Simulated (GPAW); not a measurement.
# Be2C (Fm-3m): G0W0 with GPAW, start to end, part 2 of 2

Wanted: ground state, empty states, screening and self-energy for Be2C (Fm-3m).

GPAW 26.7.0; PBE and many-body steps on it, plane waves. Known limits of the many-body steps: not at the basis limit.

So far. Step 3 (Bands along the symmetry lines): The gap is 1.161 eV, as in the run before at this level. Step 4 (Empty states on the mesh, 6×6×6 mesh, 74 bands): On this mesh the gap is 1.161 eV.

The database entry behind the starting cell differs from later determinations by our own check (0.1 to 0.3 % short, probably kX units), so it need not match the best structure at ambient conditions.

### 5. Screening and self-energy, 6×6×6 mesh, 64 bands, screening to 125 eV

G0W0 replaces the xc potential by the self-energy, built once from these orbitals. Only a window of levels is corrected, while the sums run over the empty bands that the input names.

This step: G0W0 on PBE, plane waves, PAW.

run.py

```python
import json
import numpy as np
from gpaw.mpi import world
from gpaw.response.g0w0 import G0W0

gw = G0W0('full.gpw',
    filename='gw',
    kpts=[0, 12],
    bands=(2, 6),
    ecut=125,
    nbands=64,
    integrate_gamma='WS',
    ppa=True)
gw.calculate()
res = {mode: {k: v for k, v in r.items() if k != 'sigma_eskwn'}
       for mode, r in gw.all_results.items()}

if world.rank == 0:
    with open('result.json', 'w') as f:
        json.dump(res, f, default=lambda x: x.tolist())
```

Command:

```
$ mpirun -n 4 gpaw python run.py
```

Numbers of over 12 decimals in the logs are rounded to 6 here.

Output:

```text
Using integrator: PointIntegrator
FrequencyGridDescriptor(from 0.000+0.000j to 0.000+27.211j eV, 2 points)
Nonperiodic BCs:  [False False False]
Using integrator: PointIntegrator
FrequencyGridDescriptor(from 0.000+0.000j to 0.000+27.211j eV, 2 points)
Nonperiodic BCs:  [False False False]
  ___  _ _ _
 |   || | | |
 | | || | | |
 |__ ||_____|
 |___|

BZ k-points: Symmetries present (total): 48

  [... matrices ...]
216 k-points: 6 x 6 x 6 Monkhorst-Pack grid + [1/12,1/12,1/12]
16 k-points in the irreducible part of the Brillouin zone
       k-points in crystal coordinates                weights
   0:     0.00000000    0.00000000    0.00000000          1/216
   1:     0.16666667    0.16666667    0.00000000          6/216
   2:     0.16666667    0.16666667    0.16666667          8/216
   3:     0.33333333    0.16666667    0.16666667         12/216
   4:     0.33333333    0.33333333   -0.33333333         12/216
   5:     0.33333333    0.33333333    0.00000000          6/216
   6:     0.33333333    0.33333333    0.16666667         24/216
   7:     0.33333333    0.33333333    0.33333333          8/216
   8:     0.50000000    0.33333333   -0.33333333         24/216
   9:     0.50000000    0.33333333   -0.16666667         12/216
          ...
  15:     0.50000000    0.50000000    0.50000000          4/216

Distributing spins, k-points and bands (1 x 2 x 4) over 4 processes
Number of blocks: 1

Quasi particle states:
k-points (IBZ indices): [0, 12]
Band range: (2, 6)
  [... matrices ...]
Computational parameters:
Plane wave cut-off: 125 eV
Number of bands: 64
Coulomb cutoff: None
Broadening: 0.1 eV

fxc modes: GW
Kernel: RPA
Using Godby-Needs plasmon-pole approximation:
  Fitting energy: i*E0, E0 = 1.000 Hartree
Summing all q:

Calculating screened Coulomb potential
No Coulomb truncation
FrequencyGridDescriptor(from 0.000+0.000j to 0.000+27.211j eV, 2 points)
Removing empty qpoint cache files...

Calculating chi0 body with:
    Ground state adapter containing:
    Number of spins: 1
    Number of kpoints: 216
    Number of irreducible kpoints: 16
    Number of completely occupied states: 4
    Number of partially occupied states: 4
    Occupied states memory: 0.35595703125 M / cpu

    Linear response parametrization:
    q_c: [1.3877787807814457e-17, 1.3877787807814457e-17, 1.3877787807814457e-17]
    Number of frequency points: 2
    Planewave cutoff: 125.0
    Number of bands: 64
    Number of planewaves: 59
    Broadening (eta): 1e-06
    comm.size: 4
    kncomm.size: 4
    blockcomm.size: 1

    Memory estimate of potentially large arrays:
        chi0_wGG: 0.106232 M / cpu
Integrating chi0 body.

Symmetries of q_c:
    Direct symmetries (Uq -> q): 48
    Indirect symmetries (TUq -> q): 0
In total 48 allowed symmetries.

  [... matrices ...]
16 groups of equivalent kpoints. 92.592593% reduction.

Integral kind: response function
Integrating chi0 head and wings.

Symmetries of q_c:
    Direct symmetries (Uq -> q): 48
    Indirect symmetries (TUq -> q): 0
In total 48 allowed symmetries.

  [... matrices ...]
16 groups of equivalent kpoints. 92.592593% reduction.

Integral kind: response function wings

Calculating chi0 body with:
    Ground state adapter containing:
    Number of spins: 1
    Number of kpoints: 216
    Number of irreducible kpoints: 16
    Number of completely occupied states: 4
    Number of partially occupied states: 4
[... the further q-points ...]

Results:
f:      Occupation numbers
eps:     KS-eigenvalues [eV]
vxc:     KS vxc [eV]
exx:     Exact exchange [eV]
sigma:   Self-energies [eV]
dsigma:  Self-energy derivatives
Z:       Renormalization factors
qp:      QP-energies [eV]

k-point 0 (0): (0.000, 0.000, 0.000)                GW
band       f     eps     vxc     exx   sigma  dsigma       Z      qp
                                                                   GW
   2   1.000   8.762 -15.537 -17.441   1.470  -0.244   0.804   8.414
   3   1.000   8.762 -15.537 -17.441   1.470  -0.244   0.804   8.414
   4   0.000  12.871 -11.761  -6.774  -4.173  -0.213   0.825  13.542
   5   0.000  12.871 -11.761  -6.774  -4.173  -0.213   0.825  13.542

k-point 1 (12): (0.500, 0.500, 0.000)                GW
band       f     eps     vxc     exx   sigma  dsigma       Z      qp
                                                                   GW
   2   1.000   4.016 -13.559 -17.393   2.924  -0.266   0.790   3.298
   3   1.000   4.016 -13.559 -17.393   2.924  -0.266   0.790   3.298
   4   0.000   9.924 -11.577  -7.341  -3.854  -0.210   0.826  10.239
   5   0.000  14.506 -12.973  -7.617  -4.772  -0.228   0.814  14.982
```

Wall time 46 s (4 MPI ranks of AMD EPYC 7R43, shared host); peak memory 0.94 GiB.

Numbers from this step:

```yaml
g0w0_gap_on_the_points_computed: 1.825 eV
least_direct_g0w0_gap_on_the_computed_points: 5.128 eV
z_at_the_valence_top: 0.8038
z_at_the_conduction_bottom: 0.8265
starting_gap_on_the_mesh: 1.161 eV
k_of_the_valence_top: 0, 0, 0
k_of_the_conduction_bottom: 0.5, 0.5, 0
```

The gap on the mesh goes from 1.16 eV to 1.83 eV, a correction of +0.66 eV.

Limits: finite bands, cutoff and mesh. v1 is the top filled band, c1 the lowest empty one. Levels before and after the correction, in eV, zero at the valence-band top of each column:

```tsv
	conduction bottom	valence top
Kohn-Sham	1.16	0.00
G0W0	1.83	0.00
```

```tsv
	level	energy (eV)
Kohn-Sham	Γ v2-v1	0.000
Kohn-Sham	Γ c1-c2	4.109
Kohn-Sham	(0.5 0.5 0) v2-v1	-4.746
Kohn-Sham	(0.5 0.5 0) c1	1.161
Kohn-Sham	(0.5 0.5 0) c2	5.743
G0W0	Γ v2-v1	0.000
G0W0	Γ c1-c2	5.128
G0W0	(0.5 0.5 0) v2-v1	-5.116
G0W0	(0.5 0.5 0) c1	1.825
G0W0	(0.5 0.5 0) c2	6.568
```

### 6. Where the time went

Times are wall times on 4 MPI ranks of AMD EPYC 7R43, shared host, good to a factor of about two.

```tsv
step	time	share	memory (GiB)
ground state	7.7 s	11 %	0.63
bands along the symmetry lines	7.3 s	11 %	0.64
empty states on the mesh	8.2 s	12 %	0.63
screening and self-energy	46 s	66 %	0.94
```

### 7. Outcome

| Quantity | Value |
| --- | --- |
| PBE gap | 1.16 eV, indirect |
| G0W0 gap on the mesh | 1.83 eV |
| GW settings | 6×6×6 mesh, 64 bands, screening to 125 eV, Godby-Needs plasmon pole |
| known limits | not at the basis limit |

In words: G0W0 moves the gap on the mesh from 1.16 eV to 1.83 eV (+0.66 eV), with Z of 0.80 and 0.83 at the edges. Only 2 of the mesh's irreducible points were corrected, so a valley elsewhere could overtake. The dearest step here is «screening and self-energy». Bands and cutoff are finite, so the gap is not at the basis limit. The miss can reach some tenths of an eV and take either sign; the mesh is an error of its own. These stock PAW sets were not made for GW. In the G0W0 run levels were corrected at 2 k points alone, so a gap called «on the mesh» is the least over those, and an edge elsewhere would be missed.

[Paths, hosts, dates, memory and timing lines, banners, echoed tables and standing remarks are left out of the program output.]

[Logs are printed without paths, hosts, clocks, repeated set-up lines and the standing remarks that a program may print on its own settings, such as how far it seeks lower states.]

[Runs of the session that timed out or met a known fault of the program may be left out.]

[Hosts, paths, dates, database ids (printed as entryN), source tags and the programs' standing remarks are cut or masked in the printed files.]
